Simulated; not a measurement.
# V_Cd in CdS (F-43m), charge +1

How does the lattice of CdS (F-43m) respond to V_Cd at charge +1, and which states lie at the filling edge? The model is a cell of 54 host atoms with 1 Cd taken out.

Method: plane-wave PAW DFT, r2SCAN; relaxation and single points of a defect supercell at fixed charge in a uniform background.

**1. The structure**

The cell holds 53 atoms: 26 Cd and 27 S. Its edges and angles: a = 12.471 Å, b = 12.471 Å, c = 12.471 Å, α = 60.0°, β = 60.0°, γ = 60.0°. It derives from CdS (space group F-43m). Nearest the centre at fractional (0.667, 0.333, 0.667): S40 at 2.55 Å, S22 at 2.55 Å, S24 at 2.55 Å, S28 at 2.55 Å, Cd50 at 4.16 Å, Cd45 at 4.16 Å, Cd37 at 4.16 Å, Cd5 at 4.16 Å. The cell carries charge +1.

Structure file:

```xyz
53
Lattice="0.0000 8.8180 8.8180 8.8180 0.0000 8.8180 8.8180 8.8180 0.0000" Properties=species:S:1:pos:R:3 pbc="T T T"
Cd    0.0000    0.0000    0.0000
S     4.4090    4.4090    4.4090
Cd    2.9393    2.9393    0.0000
S     7.3484    7.3484    4.4090
Cd    5.8787    5.8787    0.0000
S    10.2877   10.2877    4.4090
Cd    2.9393    0.0000    2.9393
S     7.3484    4.4090    7.3484
Cd    5.8787    2.9393    2.9393
S    10.2877    7.3484    7.3484
Cd    8.8180    5.8787    2.9393
S    13.2270   10.2877    7.3484
Cd    5.8787    0.0000    5.8787
S    10.2877    4.4090   10.2877
Cd    8.8180    2.9393    5.8787
S    13.2270    7.3484   10.2877
Cd   11.7574    5.8787    5.8787
S    16.1664   10.2877   10.2877
Cd    0.0000    2.9393    2.9393
S     4.4090    7.3484    7.3484
Cd    2.9393    5.8787    2.9393
S     7.3484   10.2877    7.3484
Cd    5.8787    8.8180    2.9393
S    10.2877   13.2270    7.3484
Cd    2.9393    2.9393    5.8787
S     7.3484    7.3484   10.2877
Cd    5.8787    5.8787    5.8787
S    10.2877   10.2877   10.2877
Cd    8.8180    8.8180    5.8787
S    13.2270   13.2270   10.2877
Cd    5.8787    2.9393    8.8180
S    10.2877    7.3484   13.2270
Cd    8.8180    5.8787    8.8180
S    13.2270   10.2877   13.2270
Cd   11.7574    8.8180    8.8180
S    16.1664   13.2270   13.2270
Cd    0.0000    5.8787    5.8787
S     4.4090   10.2877   10.2877
Cd    2.9393    8.8180    5.8787
S     7.3484   13.2270   10.2877
Cd    5.8787   11.7574    5.8787
S    10.2877   16.1664   10.2877
Cd    2.9393    5.8787    8.8180
S     7.3484   10.2877   13.2270
Cd    5.8787    8.8180    8.8180
S    10.2877   13.2270   13.2270
S    13.2270   16.1664   13.2270
Cd    5.8787    5.8787   11.7574
S    10.2877   10.2877   16.1664
Cd    8.8180    8.8180   11.7574
S    13.2270   13.2270   16.1664
Cd   11.7574   11.7574   11.7574
S    16.1664   16.1664   16.1664
```

The host's dielectric constants go in as inputs: 6.49 for the electrons alone, 10.34 with the ions, computed on the host (DFPT, PBEsol, on the r2SCAN cell), and a cell off the functional's own equilibrium shifts the ionic part.

The cell's shortest repeat is 12.5 Å.

The run is spin-polarised, with the moment locked to 3 μB.

**2. Relaxing the atoms, r2SCAN**

Each atom starts 0.05 Å or so off its site in a random direction: a symmetric start keeps its symmetry, and would miss off-centre moves and Jahn–Teller distortions. Forces are taken at one point at (¼, ¼, ¼). The cell holds 1 electron fewer than the neutral one, with a uniform background that keeps it neutral on the whole. The moment is locked at 3 μB to get this spin state; other moments, where tried, are runs of their own.

File qp1_M3.relax/input.yaml:

```yaml
crystal:
  lattice:
    - [0.0, 2.93934313, 2.93934313]
    - [2.93934313, 0.0, 2.93934313]
    - [2.93934313, 2.93934313, 0.0]
  atoms:
    - { symbol: Cd, position: [0.0, 0.0, 0.0] }
    - { symbol: S, position: [0.75, 0.75, 0.75] }
  supercell: [3, 3, 3]
  defects: [{ vacancy: 46 }]
total_charge: 1
basis:
  ecutwfc: 500
  xc_grid: 2
hamiltonian:
  xc: r2scan
  pseudopotentials: { kind: paw, paw: { folder: soft_1 } }
kpoints:
  mp_grid: { grid: [1, 1, 1], shift: [0.25, 0.25, 0.25] }
magnetization:
  spin_polarized: true
  initial_magnetization: 3
  spin_locking: { lock_magnetization: hard }
scf:
  occupations: { method: fixed }
  max_iter: 100
output:
  forces: true
  charged_corrections: { epsilon: 6.49, static_epsilon: 10.34 }
relax:
  f_tol: 0.02
  max_steps: 80
  random_displacement: { amplitude: 0.05, seed: 565 }
checkpoint:
  write: "../qp1_M3.relax.run"
  compress: false
  write_wavefunctions: true
  write_every: 100000
```

Started as:

```bash
dft run input.yaml --threads 6 --pin off --max-ram 37683MiB --backend cuda --events-out ev --progress --plain --runs-dir out
```

Numbers of over 12 decimals in the logs are rounded to 6 here.

Log:

```text
[... repeated set-up lines and file paths are left out, and long positions are rounded to six places ...]
Warning: This run holds its total moment fixed (magnetization.spin_locking.lock_magnetization: hard) and mixes its density by anderson or broyden (scf.mixing.algorithm, typed or taken by auto). [...]
Engine: dft, x86_64-unknown-linux-gnu
Pseudopotentials: kind: paw
Pseudopotential: Cd, paw, valence charge 20, recommended cutoff 500 eV (meta_gga), soft_1/Cd.paw
Pseudopotential: S, paw, valence charge 6, recommended cutoff 500 eV (meta_gga), soft_1/S.paw
Functional definition: r2SCAN
  parameter k0 = 0.174
  parameter k1 = 0.065
  parameter a1 = 4.9479
  exchange = r2scan_x(k0 = k0, k1 = k1, a1 = a1)
  correlation = r2scan_c
device memory: the entry about to start is reckoned to put 9.6 GiB on a device that reports 71.3 GiB free
GPU FFT provider: cuFFT
GPU libraries: cuBLAS 13.8.2, cuFFT 12.4.0, cuSOLVER 12.3.4
Crystal: 53 atoms, lattice volume = 1371.338 Å³
Basis set: ecut = 500 eV, 34717 PW (Γ), exchange–correlation on 192×192×192 points (8 copies of the dense FFT grid, shifted against one another)
Bands: 411, of which v1, the nominal top of the filled ones, is band 341 counted from 1 (340 counted from 0)
Symmetry: 1 space group operations
k-points: 1
Non-local potential: Cd, projectors of the file, l = 0: 3, l = 1: 2, l = 2: 2, l = 3: 1
Non-local potential: S, projectors of the file, l = 0: 2, l = 1: 2, l = 2: 1
PAW form: soft (Blöchl's): semilocal exchange-correlation on the pseudo side does not see the compensation charge
PAW frozen core: Cd, regenerated for the run's functional (the file was generated under x = pbe(κ = 0.804, μ = 0.219515), c = pbe(β = 0.066725))
PAW frozen core: S, regenerated for the run's functional (the file was generated under x = pbe(κ = 0.804, μ = 0.219515), c = pbe(β = 0.066725))
PAW one-centre angular grid: Cd, 590 points (default); XC on 160 Gauss nodes
PAW one-centre angular grid: S, 302 points (default); XC on 160 Gauss nodes
Initial density: superposition of atomic densities (chi_scale 0.1, normalization cell, long waves kept (reshape's long-wave potential 0.16 eV rms))
Starting moments: Σ|m| = 3 μB on 53 of 53 sites
Initial wavefunctions: pseudopotential atomic-orbital guess
GPU buffer pool allocated for 884736 grid points (all kernels)
GPU transforms: local potential: pruned to the plane-wave sphere, on 90×90×90; band sums: pruned to the plane-wave sphere, on 96×96×96
Functional: x = r2scan, c = r2scan; τ floored in thin density (d = 2e-4 eV/Å³)
iter 1 solved again at ethr=2.30e-3 eV; its pass at ethr=3.10e-3 eV (dr2=1.57e1 eV) is discarded
SCF iter   1: F=—  HF=-239474.872347 eV  |F-HF|=—  |Δ(HF+E_count)|=         —  Δρ=2.03e-2 (↑1.64e-2 ↓2.03e-2)  dr2=1.57e1  dr2_τ=1.09e-1  dr2_m=3.47e-1  M=3.000 μB ∫|m|=3.143 μB  β_m=1.20  ethr=2.30e-3  ⟨swp⟩=1.0  Hψ=3284  notcnv=0  defer=120
preconditioner: auto → Resta (q_TF=auto, 2.428 Å⁻¹)  ε∞=4.2  [insulator: Δε(μ)=0.136 eV  Ē_g=12.266 eV  n_scr=330 (ndim 8)  ℏωp=21.8 eV  f_vac=0.086  ε∞_Penn≈4.2]
spin=Collinear: Resta preconditioning applied to the charge; magnetization (m = ρ↑ − ρ↓) channel mixes plain (no charge-response kernel on spin).
SCF iter   2: F=—  HF=-239473.972479 eV  |F-HF|=—  |Δ(HF+E_count)|=   9.00e-1  Δρ=1.17e-2 (↑1.16e-2 ↓1.17e-2)  dr2=7.20e0  dr2_τ=1.02e-1  dr2_m=1.31e-2  M=3.000 μB ∫|m|=3.390 μB  β_m=1.20  ethr=2.30e-3  ⟨swp⟩=2.5  Hψ=1139  notcnv=0  defer=136  κ⁻¹=1.0e0(r=1)
SCF iter   3: F=—  HF=-239473.812652 eV  |F-HF|=—  |Δ(HF+E_count)|=   1.60e-1  Δρ=7.22e-3 (↑5.16e-3 ↓7.22e-3)  dr2=2.14e0  dr2_τ=2.33e-2  dr2_m=1.38e-1  M=3.000 μB ∫|m|=3.584 μB  β_m=1.20  ethr=1.06e-3  ⟨swp⟩=3.0  Hψ=1367  notcnv=0  defer=137  κ⁻¹=1.2e-1(r=2)
SCF iter   4: F=—  HF=-239474.096142 eV  |F-HF|=—  |Δ(HF+E_count)|=   2.83e-1  Δρ=5.73e-3 (↑4.15e-3 ↓5.73e-3)  dr2=1.88e0  dr2_τ=1.00e-2  dr2_m=4.50e-2  M=3.000 μB ∫|m|=3.498 μB  β_m=1.20  ethr=3.14e-4  ⟨swp⟩=2.0  Hψ=1249  notcnv=0  defer=137  κ⁻¹=1.1e-2(r=3)
SCF iter   5: F=—  HF=-239474.052809 eV  |F-HF|=—  |Δ(HF+E_count)|=   4.33e-2  Δρ=5.19e-3 (↑2.81e-3 ↓5.19e-3)  dr2=1.20e0  dr2_τ=1.02e-2  dr2_m=7.45e-2  M=3.000 μB ∫|m|=3.473 μB  β_m=1.20  ethr=2.75e-4  ⟨swp⟩=3.0  Hψ=1241  notcnv=0  defer=136  κ⁻¹=5.9e-3(r=4)
SCF iter   6: F=—  HF=-239474.105682 eV  |F-HF|=—  |Δ(HF+E_count)|=   5.29e-2  Δρ=3.35e-3 (↑1.99e-3 ↓3.35e-3)  dr2=6.24e-1  dr2_τ=2.52e-3  dr2_m=1.81e-2  M=3.000 μB ∫|m|=3.400 μB  β_m=1.20  ethr=1.76e-4  ⟨swp⟩=2.0  Hψ=1233  notcnv=0  defer=136  κ⁻¹=5.7e-3(r=5)
SCF iter   7: F=—  HF=-239474.112163 eV  |F-HF|=—  |Δ(HF+E_count)|=   6.48e-3  Δρ=2.66e-3 (↑1.90e-3 ↓2.66e-3)  dr2=4.17e-1  dr2_τ=1.47e-3  dr2_m=7.69e-3  M=3.000 μB ∫|m|=3.399 μB  β_m=1.20  ethr=9.17e-5  ⟨swp⟩=2.0  Hψ=909  notcnv=0  defer=131  κ⁻¹=2.8e-3(r=6)
SCF iter   8: F=—  HF=-239474.137062 eV  |F-HF|=—  |Δ(HF+E_count)|=   2.49e-2  Δρ=2.84e-3 (↑1.52e-3 ↓2.84e-3)  dr2=4.40e-1  dr2_τ=2.16e-3  dr2_m=1.78e-2  M=3.000 μB ∫|m|=3.424 μB  β_m=1.20  ethr=6.12e-5  ⟨swp⟩=3.0  Hψ=1125  notcnv=0  defer=137  κ⁻¹=1.7e-3(r=7)
SCF iter   9: F=—  HF=-239474.156425 eV  |F-HF|=—  |Δ(HF+E_count)|=   1.94e-2  Δρ=3.60e-3 (↑8.20e-4 ↓3.60e-3)  dr2=6.24e-1  dr2_τ=3.91e-3  dr2_m=4.17e-2  M=3.000 μB ∫|m|=3.408 μB  β_m=1.20  ethr=6.12e-5  ⟨swp⟩=2.0  Hψ=1146  notcnv=0  defer=137  κ⁻¹=6.8e-4(r=8)
SCF iter  10: F=—  HF=-239474.160503 eV  |F-HF|=—  |Δ(HF+E_count)|=   4.08e-3  Δρ=2.13e-3 (↑5.29e-4 ↓2.13e-3)  dr2=2.17e-1  dr2_τ=1.36e-3  dr2_m=1.50e-2  M=3.000 μB ∫|m|=3.402 μB  β_m=1.20  ethr=6.12e-5  ⟨swp⟩=2.0  Hψ=1123  notcnv=0  defer=137  κ⁻¹=3.1e-4(r=8)
SCF iter  11: F=—  HF=-239474.151309 eV  |F-HF|=—  |Δ(HF+E_count)|=   9.19e-3  Δρ=2.80e-3 (↑4.42e-4 ↓2.80e-3)  dr2=3.50e-1  dr2_τ=2.09e-3  dr2_m=2.51e-2  M=3.000 μB ∫|m|=3.427 μB  β_m=1.20  ethr=3.19e-5  ⟨swp⟩=2.0  Hψ=1234  notcnv=0  defer=137  κ⁻¹=6.7e-4(r=8)
SCF iter  12: F=—  HF=-239474.157543 eV  |F-HF|=—  |Δ(HF+E_count)|=   6.23e-3  Δρ=1.81e-3 (↑4.09e-4 ↓1.81e-3)  dr2=1.44e-1  dr2_τ=8.88e-4  dr2_m=9.92e-3  M=3.000 μB ∫|m|=3.411 μB  β_m=1.20  ethr=3.19e-5  ⟨swp⟩=2.0  Hψ=1115  notcnv=0  defer=136  κ⁻¹=4.3e-4(r=8)
SCF iter  13: F=—  HF=-239474.167773 eV  |F-HF|=—  |Δ(HF+E_count)|=   1.02e-2  Δρ=2.53e-3 (↑3.92e-4 ↓2.53e-3)  dr2=2.88e-1  dr2_τ=1.66e-3  dr2_m=1.98e-2  M=3.000 μB ∫|m|=3.424 μB  β_m=1.20  ethr=2.11e-5  ⟨swp⟩=1.0  Hψ=694  notcnv=0  defer=129  κ⁻¹=8.7e-5(r=8)
SCF iter  14: F=—  HF=-239474.172951 eV  |F-HF|=—  |Δ(HF+E_count)|=   5.18e-3  Δρ=1.82e-3 (↑3.89e-4 ↓1.82e-3)  dr2=1.47e-1  dr2_τ=8.10e-4  dr2_m=9.87e-3  M=3.000 μB ∫|m|=3.409 μB  β_m=1.20  ethr=2.11e-5  ⟨swp⟩=2.0  Hψ=1138  notcnv=0  defer=137  κ⁻¹=8.1e-5(r=8)
[...]
relax step   7: F+E_penalty+E_count = -239474.63392946 eV  Δ(F+E_penalty+E_count) = -8.484e-3 eV  max|allowed force component| = 1.968e-2 eV/Å  Δτ_max = 0.0426 Å  (13 SCF iters, dr2 threshold 2.24e-6 eV, accepted)
iter 1 solved again at ethr=7.73e-11 eV; its pass at ethr=3.10e-3 eV (dr2=5.27e-7 eV) is discarded
SCF iter   1: F=—  HF=-239474.633929 eV  |F-HF|=—  |Δ(HF+E_count)|=         —  Δρ=3.25e-6 (↑2.17e-6 ↓3.25e-6)  dr2=5.24e-7  dr2_τ=3.90e-9  dr2_m=1.83e-8  M=3.000 μB ∫|m|=3.390 μB  β_m=1.20  ethr=7.73e-11  ⟨swp⟩=1.0  Hψ=2152  notcnv=0  defer=128
SCF iter   2: F=—  HF=-239474.633930 eV  |F-HF|=—  |Δ(HF+E_count)|=   4.73e-8  Δρ=2.18e-6 (↑1.76e-6 ↓2.18e-6)  dr2=3.64e-7  dr2_τ=1.29e-9  dr2_m=2.25e-9  M=3.000 μB ∫|m|=3.390 μB  β_m=1.20  ethr=7.69e-11  ⟨swp⟩=2.0  Hψ=1144  notcnv=0  defer=128  κ⁻¹=1.0e0(r=1)
SCF iter   3: F=—  HF=-239474.633930 eV  |F-HF|=—  |Δ(HF+E_count)|=   3.45e-8  Δρ=2.83e-6 (↑9.92e-7 ↓2.83e-6)  dr2=3.13e-7  dr2_τ=4.37e-9  dr2_m=3.33e-8  M=3.000 μB ∫|m|=3.390 μB  β_m=1.20  ethr=5.34e-11  ⟨swp⟩=2.5  Hψ=1145  notcnv=0  defer=128  κ⁻¹=1.6e-2(r=2)
SCF iter   4: F=—  HF=-239474.633930 eV  |F-HF|=—  |Δ(HF+E_count)|=   9.05e-9  Δρ=1.48e-6 (↑7.97e-7 ↓1.48e-6)  dr2=1.21e-7  dr2_τ=7.86e-10  dr2_m=4.96e-9  M=3.000 μB ∫|m|=3.390 μB  β_m=1.20  ethr=4.60e-11  ⟨swp⟩=2.0  Hψ=1144  notcnv=0  defer=128  κ⁻¹=1.6e-3(r=3)
SCF iter   5: F=-239474.633930 eV  HF=-239474.633930 eV  |F-HF|=6.11e-9  |Δ(HF+E_count)|=   1.22e-8  Δρ=3.99e-7 (↑3.50e-7 ↓3.99e-7)  dr2=1.16e-8  dr2_τ=3.98e-10  dr2_m=3.83e-10  M=3.000 μB ∫|m|=3.390 μB  ethr=1.47e-11  ⟨swp⟩=3.5  Hψ=1985  notcnv=0
SCF 8 converged in 5 iterations: F = -239474.633930 eV  dr2 = 1.16e-8
relax step   8: F+E_penalty+E_count = -239474.63392961 eV  Δ(F+E_penalty+E_count) = -1.458e-7 eV  max|allowed force component| = 1.974e-2 eV/Å  Δτ_max = 0.0000 Å  (5 SCF iters, accepted)
NSCF: frozen V_eff on 1 k-points
the band table was solved once a step of the walk had ended and its energy, with any forces and stress, was formed, with the checks that follow a solve (4448 applications of the Hamiltonian). They found nothing against the state; [...]
iter 1 solved again at ethr=1.73e-12 eV; its pass at ethr=3.10e-3 eV (dr2=1.18e-8 eV) is discarded
SCF iter   1: F=—  HF=-239474.633930 eV  |F-HF|=—  |Δ(HF+E_count)|=         —  Δρ=3.99e-7 (↑3.50e-7 ↓3.99e-7)  dr2=1.17e-8  dr2_τ=3.98e-10  dr2_m=3.81e-10  M=3.000 μB ∫|m|=3.390 μB  β_m=1.20  ethr=1.73e-12  ⟨swp⟩=2.0  Hψ=2963  notcnv=0
SCF iter   2: F=-239474.633930 eV  HF=-239474.633930 eV  |F-HF|=4.07e-10  |Δ(HF+E_count)|=   7.04e-9  Δρ=3.05e-7 (↑2.58e-7 ↓3.05e-7)  dr2=9.25e-9  dr2_τ=2.29e-11  dr2_m=8.36e-11  M=3.000 μB ∫|m|=3.390 μB  ethr=1.71e-12  ⟨swp⟩=3.0  Hψ=1656  notcnv=0
SCF 9 converged in 2 iterations: F = -239474.633930 eV  dr2 = 9.25e-9
NSCF: frozen V_eff on 1 k-points
the band table was solved once a step of the walk had ended and its energy, with any forces and stress, was formed, with the checks that follow a solve (3269 applications of the Hamiltonian). They found nothing against the state; [...]
SCF converged after 2 iterations
Stability not checked: this state was not tested for a lower state beside it, because the mixer in use, unlike msr1, does not test its closes by its own steps (another_mixer; see scf.mixing.algorithm and scf.lower_state_search)
Magnetization: 3.0000 μB (342.0000 up, 339.0000 down)
Absolute magnetization: 3.3927 μB (∫|ρ↑−ρ↓|, with the PAW one-centre terms)
Spin contamination: 0.0162 ħ² per cell (⟨S²⟩ above its minimum at these occupations)
Per-site moments (μB) at R_I (Å): [(0.0020722, 1.047146), (0.092991, 1.047327), (0.00158017, 1.046047), [... 50 left out ...]
Free energy (F): -239474.633930 eV
Harris-Foulkes:  -239474.633930 eV  (|F-HF|=4.07e-10)
Internal energy: -239474.633930 eV  (E = F + TS)
E sigma→0 (E₀):  -239474.633930 eV
Fermi energy:    5.907154 (↑ 5.907154, ↓ 5.841281) eV
--- Per-component energies (eV) ---
  E_band       = -14274.205674
  E_kinetic    = 14276.919208
  E_local      = -109022.369564  (includes V_loc(G=0)·N_el)
  E_nonlocal   = 4083.069151
  E_hartree    = 49617.156314
  E_xc         = -6112.468782
  E_vxc        = -8011.908459  (∫ρ·V_xc dr)
  E_paw        = -123826.156294  (= ΣΔE_a)
  E_vpaw       = -15334.154256  (= ΣTr[D̂ρ^β])
  E_aug_tail   = 0.000361  (compensation charges beyond the density's cutoff)
  E_vtau       = 499.929319  (kinetic-family band-sum trace: ∫τ·v_τ [+ j·A + Jᵃ·Aᵃ] dr)
  E_ewald      = -68473.136738
  E_core_change = -17.647585  (= ΣΔE_core)
  E_smearing   = -0.000000  (= −TS)
  E_closure    = 0.000000  (closes the sum)
  E_deformation_potential = 12.189919  (in the stress; not in F)
  Σ components = -239474.633930   (vs F -239474.633930, Δ=0.00e0)
--- Forces (eV/Å), atoms counted from 1 ---
  atom   1  Cd     0.00161123     0.00312791    -0.00555439
  atom   2  S     -0.00903672    -0.00451170     0.00440231
  [... 2 atoms left out ...]
  atom   5  Cd     0.00302697     0.01378133     0.00695779
  [... 16 atoms left out ...]
  atom  22  S      0.00374535    -0.00209653    -0.01235887
  [... 1 atom left out ...]
  atom  24  S     -0.00263590    -0.00223703     0.00082420
  atom  25  Cd     0.01045457    -0.00399365    -0.00260388
  [... 2 atoms left out ...]
  atom  28  S     -0.00081255    -0.01068826    -0.00735394
  [... 8 atoms left out ...]
  atom  37  Cd     0.00623282     0.01018342    -0.00542599
  [... 2 atoms left out ...]
  atom  40  S     -0.00844944    -0.00905626    -0.00235909
  [... 2 atoms left out ...]
  atom  43  Cd     0.00005514     0.00638459    -0.00522607
  [... 6 atoms left out ...]
  atom  50  Cd     0.00711373     0.00538546     0.00402205
  [... 1 atom left out ...]
  atom  52  Cd    -0.00890533    -0.00148307    -0.00442326
  [... 1 atom left out ...]
  max |Σ_I F_I| component: 2.18e-3 eV/Å
--- Charged-cell corrections in eV (Makov–Payne, q = +1.000 e, ε = 10.340) ---
  F (periodic)     = -239474.633930  (uncorrected; the corrections below are reported, never added to it)
  E_corr1          = +0.181020  (monopole, q²α_M/2εL)
  F Makov-Payne    = -239474.452910  (F + E_corr1; no measured alignment; for a localised charge, not one spread in a band: unchecked)
  no potential alignment in this run, which stands beside a crystal: run the host's input off dft write-host-input, and read the two finished runs by dft place-levels (neither reads a slab, a wire or a sheet, whose cell leaves a vacuum)
--- Band table (eV) ---
  k-point 0 ↑: bands = ["-98.1496", "-98.1486", "-98.1476", "-98.1066", [... 403 left out ...] "13.7014", "13.7209", "13.7219", "13.7995"]
  k-point 0 ↓: bands = ["-98.1340", "-98.1330", "-98.1320", "-98.0975", [... 403 left out ...] "13.7433", "13.7455", "13.7472", "13.8246"]
--- Relaxed structure (8 steps of the walk, 8 accepted, 0 SCFs on fresh bases) ---
  F+E_penalty+E_count = -239474.63392961 eV   max|allowed force component| = 1.974e-2 eV/Å
  atoms:
    - { symbol: Cd, position: [-0.000301, 0.001121, -0.000838] }
    - { symbol: S, position: [0.250037, 0.250456, 0.250164] }
    [... 2 atoms left out ...]
    - { symbol: Cd, position: [-0.002025, 0.003164, 0.666718] }
    [... 16 atoms left out ...]
    - { symbol: S, position: [0.575775, 0.242404, 0.575397] }
    [... 1 atom left out ...]
    - { symbol: S, position: [0.583410, 0.250428, 0.915300] }
    - { symbol: Cd, position: [0.336487, 0.333632, -0.002069] }
    [... 2 atoms left out ...]
    - { symbol: S, position: [0.583268, 0.583511, 0.583209] }
    [... 8 atoms left out ...]
    - { symbol: Cd, position: [0.667145, 0.003442, -0.002523] }
    [... 2 atoms left out ...]
    - { symbol: S, position: [0.916115, 0.250173, 0.583457] }
    [... 2 atoms left out ...]
    - { symbol: Cd, position: [0.666129, 0.333573, -0.004641] }
    [... 6 atoms left out ...]
    - { symbol: Cd, position: [0.666805, 0.665189, 0.336086] }
    [... 1 atom left out ...]
    - { symbol: Cd, position: [0.666058, 0.663905, 0.666015] }
    [... 1 atom left out ...]
```

Wall time 31 s (1 × NVIDIA H100 80GB HBM3 with 6 threads of AMD EPYC 7R13 (Zen 3), shared host); peak memory 3.3 GiB; 56 s of CPU time.

Relaxation path:

```
step  energy less that of the first step (eV)  largest force component (eV/Å)
   1                                   0.0000                          0.5826
   2                                  -0.4177                          0.1443
   3                                  -0.4594                          0.0490
   4                                  -0.4684                          0.0519
   5                                  -0.4761                          0.0922
   6                                  -0.4795                          0.0660
   7                                  -0.4880                          0.0197
   8                                  -0.4880                          0.0197
```

The atoms that moved most (Å, from the sites as typed, ahead of the random displacement, the mean shift of all atoms taken out):

```csv
atom,dx,dy,dz,length
S22,-0.136,-0.132,-0.134,0.232
Cd41,-0.034,0.079,-0.032,0.092
Cd29,0.073,-0.033,-0.034,0.087
Cd45,-0.034,-0.035,0.068,0.084
Cd43,-0.038,-0.041,-0.003,0.056
Cd11,-0.008,-0.033,-0.031,0.046
Cd52,-0.029,-0.007,-0.030,0.043
Cd37,0.009,-0.014,0.034,0.038
```

The largest force component ends at 0.0197 eV/Å, within the tolerance of 0.02 eV/Å. The energy fell by 0.49 eV, counted from the randomly displaced start.

The atoms nearest to the centre after the run:

| atom | distance (Å) |
| --- | --- |
| S24 | 2.532 |
| S40 | 2.540 |
| S28 | 2.547 |
| S22 | 2.781 |
| Cd43 | 4.097 |
| Cd11 | 4.109 |
| Cd52 | 4.115 |
| Cd37 | 4.120 |
| Cd25 | 4.124 |
| Cd5 | 4.125 |
| Cd9 | 4.126 |
| Cd50 | 4.131 |
| Cd35 | 4.131 |

(Continued in part 2 of 2.)

[Logs are printed without paths, hosts, clocks, repeated set-up lines and the standing remarks that a program may print on its own settings, such as how far it seeks lower states.]

[Hosts, paths, dates, database ids (printed as entryN), source tags and the programs' standing remarks are cut or masked in the printed files.]

[A defect's name tells the site on which it was built; relaxed atoms can leave that site.]

[For some hosts the program warned that the k-mesh of the response run may be too coarse for force constants and the static dielectric constant; such warnings are not shown here.]
